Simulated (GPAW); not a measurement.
# Quasiparticle weight Z at the band edges of rocksalt NaF from valence density and ε∞

A GW calculation multiplies the first-order energy correction of a band state by the quasiparticle weight Z. The same factor gives the share of a photoemission line that stays in its main peak. For NaF, a wide-gap insulator with weak screening, it is useful to know how far below one Z should lie before a large calculation is run. The first attempt below contains an error, which a check exposes and which is then corrected.

## From the self-energy to its slope

The start is the GW self-energy, with G the Green function and W the screened interaction:

Σ(E) = (i/2π) ∫ dE′ exp(iηE′) G(E + E′) W(E′)

The bare-exchange part does not depend on E. Only the correlation part, W − v = v(ε⁻¹ − 1), contributes to the slope. The first approximation treats the crystal as homogeneous and gives each wavenumber a single pole:

ε⁻¹(q,ω) − 1 = ωₚ²/(ω² − ω̃²)

At ω = 0 this must equal 1/ε(q) − 1, which fixes the pole:

ω̃ = ωₚ/√(1 − 1/ε(q))

Splitting into partial fractions, and using ωₚ² = (1 − 1/ε)ω̃², gives

ε⁻¹ − 1 = (1 − 1/ε)(ω̃/2) [1/(ω − ω̃) − 1/(ω + ω̃)]

The E′ integral is closed in the upper half-plane. For a state m of energy ε′, only one of the two poles survives:

filled m: v(q)(1 − 1/ε)(ħω̃/2) / (E − ε′ + ħω̃)

empty m: v(q)(1 − 1/ε)(ħω̃/2) / (E − ε′ − ħω̃)

Each term carries the factor |⟨m|exp(iq·r)|n⟩|². Differentiation by E gives minus a square in both cases, so filled and empty states both make Σ′ negative. At a band edge, E = ε, both denominators have the size ħω̃ + |ε′ − ε|.

The second approximation replaces |ε′ − ε| by the free recoil ħ²q²/2m₀. The squared matrix elements then sum to one by closure. With v(q) = 4πe²/q², where e² stands for e²/4πε₀, the angular integral leaves 4π·4π/(2π)³ = 2/π:

−Σ′ = (2e²/π) ∫ dq f(q)

f(q) = (1 − 1/ε) ħω̃ / [2(ħω̃ + ħ²q²/2m₀)²]

The third approximation is the static screening:

ε(q) = 1 + [1/(ε∞ − 1) + q²/q_TF² + ((ħ²q²/2m₀)/ħωₚ)²]⁻¹

It gives ε∞ at q = 0, Thomas-Fermi screening when the gap term vanishes and q is small, and the free-electron limit at large q.

Finally, the quasiparticle equation E = ε + Σ(E) − v_xc is linearised about ε. This gives E − ε = Z[Σ(ε) − v_xc], with

Z = 1/(1 − Σ′)

## Numbers

| quantity | symbol | value | unit | origin |
| --- | --- | --- | --- | --- |
| volume of the cell | V | 24.97 | Å³ | from the cell |
| valence electrons in the cell: 1 Na × 1 + 1 F × 7 | N | 8 | – | counted from the periodic table |
| origin of the cell | cell | measured (diffraction) | – | structure |
| k-point mesh of the calculation | k | 6×6×6 | – | setting of the run |
| electronic dielectric constant with local fields from a separate response run (13×13×13 mesh), mean | ε_∞ | 1.760 | – | computed [1] |
| Kohn-Sham gap on the mesh | E_g | 6.307 | eV | computed [2] |
| frequency treatment of the reference | ω | full frequency, Hilbert transform | – | setting of the run |

[1] Computed: GPAW 26.7.0, DFT, PBE, plane-wave PAW (GPAW data sets), scalar-relativistic, linear-response TDDFT, optical limit.

[2] Computed: GPAW 26.7.0, G0W0 on PBE, plane waves, PAW.

Constants: ħ^2/2m_0 = 3.81 eV Å²; e^2/4πε_0 = 14.4 eV Å; a_B = 0.52918 Å.

Starting structures of one or more of the runs came from the Crystallography Open Database. The dielectric constant is a computed PBE value.

The valence density is

n = N/V = 8/24.97 = 0.3204 Å⁻³

The plasma energy follows from (ħωₚ)² = 8πn (e²/4πε₀)(ħ²/2m₀):

ħωₚ = √(8.053 Å⁻³ × 14.4 eV Å × 3.81 eV Å²) = 21.02 eV

The Thomas-Fermi wavenumber is

q_TF = √(4(3π²n)^(1/3)/(πa_B)) = √(4 × 9.487^(1/3)/1.662) = 2.257 Å⁻¹

In the long-wave limit the pole lies at

ħω̃₀ = 21.02/√(1 − 1/1.760) = 32.0 eV

This is also the model's estimate of how far below a valence peak the plasmon satellite lies.

The integral is done by the midpoint rule, with f evaluated at the centres of intervals 0.5 Å⁻¹ wide. The rows were computed without intermediate rounding, so reworking them from the printed columns can shift the last digit.

model screening and integrand at the centres of intervals of 0.5 1/Å (from the model's formulas):

| q (1/Å) | 1/ε | ħω̃ (eV) | recoil (eV) | integrand (1/eV) |
| --- | --- | --- | --- | --- |
| 0.25 | 0.570 | 32.1 | 0.238 | 0.00661 |
| 0.75 | 0.590 | 32.8 | 2.14 | 0.00550 |
| 1.25 | 0.630 | 34.6 | 5.95 | 0.00390 |
| 1.75 | 0.690 | 37.8 | 11.7 | 0.00240 |
| 2.25 | 0.759 | 42.8 | 19.3 | 0.00134 |
| 2.75 | 0.824 | 50.1 | 28.8 | 7.08×10⁻⁴ |
| 3.25 | 0.876 | 59.7 | 40.2 | 3.71×10⁻⁴ |
| 3.75 | 0.914 | 71.7 | 53.6 | 1.96×10⁻⁴ |
| 4.25 | 0.940 | 85.8 | 68.8 | 1.08×10⁻⁴ |

The last column adds up to 0.0211 eV⁻¹. Its final entries fall by nearly half from row to row, so the omitted tail is only about one percent. The slope has the size

(2 × 14.4/π) × 0.0211 × 0.5 = 0.0967

Put into the formula for Z, this gives

Z = 1/(1 − 0.0967) = 1.11

## A weight above one

This cannot be right. The spectral function of a state is nowhere negative and integrates to one, so its main peak cannot hold more than the whole.

The fault is a sign. The integral gives −Σ′, and 0.0967 was inserted as if it were Σ′. The slope itself is −0.0967, and the denominator is 1 − (−0.0967):

Z = 1/(1 + 0.0967) = 0.912

The missing weight, roughly a tenth, goes into the satellite structure.

## Against a full-frequency calculation

The reference is a G₀W₀ calculation on PBE states, not a measurement.

| quantity | estimate | reference | unit | estimate less reference |
| --- | --- | --- | --- | --- |
| Z, against G₀W₀ at the valence-band top | 0.912 | 0.817 (a) | – | +0.0950 (+11.6 %) |
| Z, against the conduction-band bottom | 0.912 | 0.896 (a) | – | +0.016 (+1.8 %) |
| slope, against the mean of the two edges | 0.0967 | 0.170 (a) | – | −0.0733 (−43 %) |

(a) Full calculation, as in [2].

The slope is the sharper test, because Z stays near one whenever the slope is small. The model finds little more than half of the mean slope. Its closeness to the conduction-edge value is therefore no proof of the screening model, which gives one Z for both edges while the reference values differ by about 0.08.

**The single pole.** The sign of this error can be shown where recoil is small. Let the true spectrum have several poles ω̃ᵢ with static shares aᵢ. The sums Σaᵢ = 1 − 1/ε and Σaᵢω̃ᵢ² = ωₚ² are fixed, while the slope goes as Σaᵢ/ω̃ᵢ. Since 1/ω̃ is a convex function of ω̃², any spread of the poles raises the slope above the one-pole value. If recoil is neglected, explaining the whole miss would take a drop of the effective pole from 32 to roughly 18 eV; with recoil kept, it would have to lie somewhat lower. Either value is still well above the PBE gap of 6.307 eV, so a large share from this cause is plausible, though not shown.

**The recoil.** The valence top consists mainly of fluorine 2p states in a narrow band. It can be argued that many transitions within this band cost much less than the free recoil, which raises the valence slope in particular. At q = 1.25 Å⁻¹, dropping the recoil altogether would raise f by rather more than a third. The conduction edge is more spread out and closer to the free-electron picture, which fits the order of the two reference values.

**The reference.** The G₀W₀ calculation itself opens the PBE gap by about 4 eV, yet its screening is built on the PBE states. That screening has excitations at too low an energy, which probably makes the reference slope too steep. Part of the difference may therefore not be the model's error.

## The limiting input

The cell volume is well known; the uncertain input is the number of electrons assigned to the pole. At small q the slope varies as N^(−1/2), because f tends to (1 − 1/ε)^(3/2)/(2ħωₚ). Leaving out the two deep fluorine 2s electrons would raise this part by about 15 %. At large q, f grows in proportion to N, so the net effect is weaker. The full calculation also treats the sodium 2p electrons as valence; they add screening at large q and are left out of the count here.

For ε∞, the same small-q form gives a relative change in slope about twice that in ε∞, and less at larger q. An assumed error of 5 % in ε∞ thus changes the slope by at most about 10 %, and Z by less than 0.01. Neither input accounts for the miss in slope, so the one-pole, homogeneous form limits the estimate more than its data do. For NaF it supports a Z of about 0.9 near the gap, to be read as too high for the valence top.

Wall times in the study that this comes from, which may hold more runs than are used here (GPAW, PBE, NaF, 2 atoms), on shared hosts:

| run | k-mesh | cutoff | bands | screening cutoff | frequencies | local-field cutoff | hardware | wall time |
| --- | --- | --- | --- | --- | --- | --- | --- | --- |
| SCF | 8×8×8 | 600 eV | – | – | – | – | 4 MPI ranks of Arm Neoverse V2 | 4.4 s |
| states at fixed density | 6×6×6 | 600 eV | 234 | – | – | – | 4 MPI ranks of Arm Neoverse V2 | 6.3 s |
| G0W0 | 6×6×6 | 600 eV | 104 | 150 eV | full frequency | – | 4 MPI ranks of Arm Neoverse V2 | 74 s |
| SCF | 8×8×8 | 500 eV | – | – | – | – | 1 thread of Arm Neoverse V1 | 6.7 s |
| states at fixed density | 13×13×13 | 500 eV | – | – | – | – | 1 thread of Arm Neoverse V1 | 29 s |
| dielectric function | 13×13×13 | 500 eV | – | – | – | 60 eV | 1 thread of Arm Neoverse V1 | 6.5 s |

Each time is that of one step. Some steps read the files of earlier runs, which need not all be listed here.
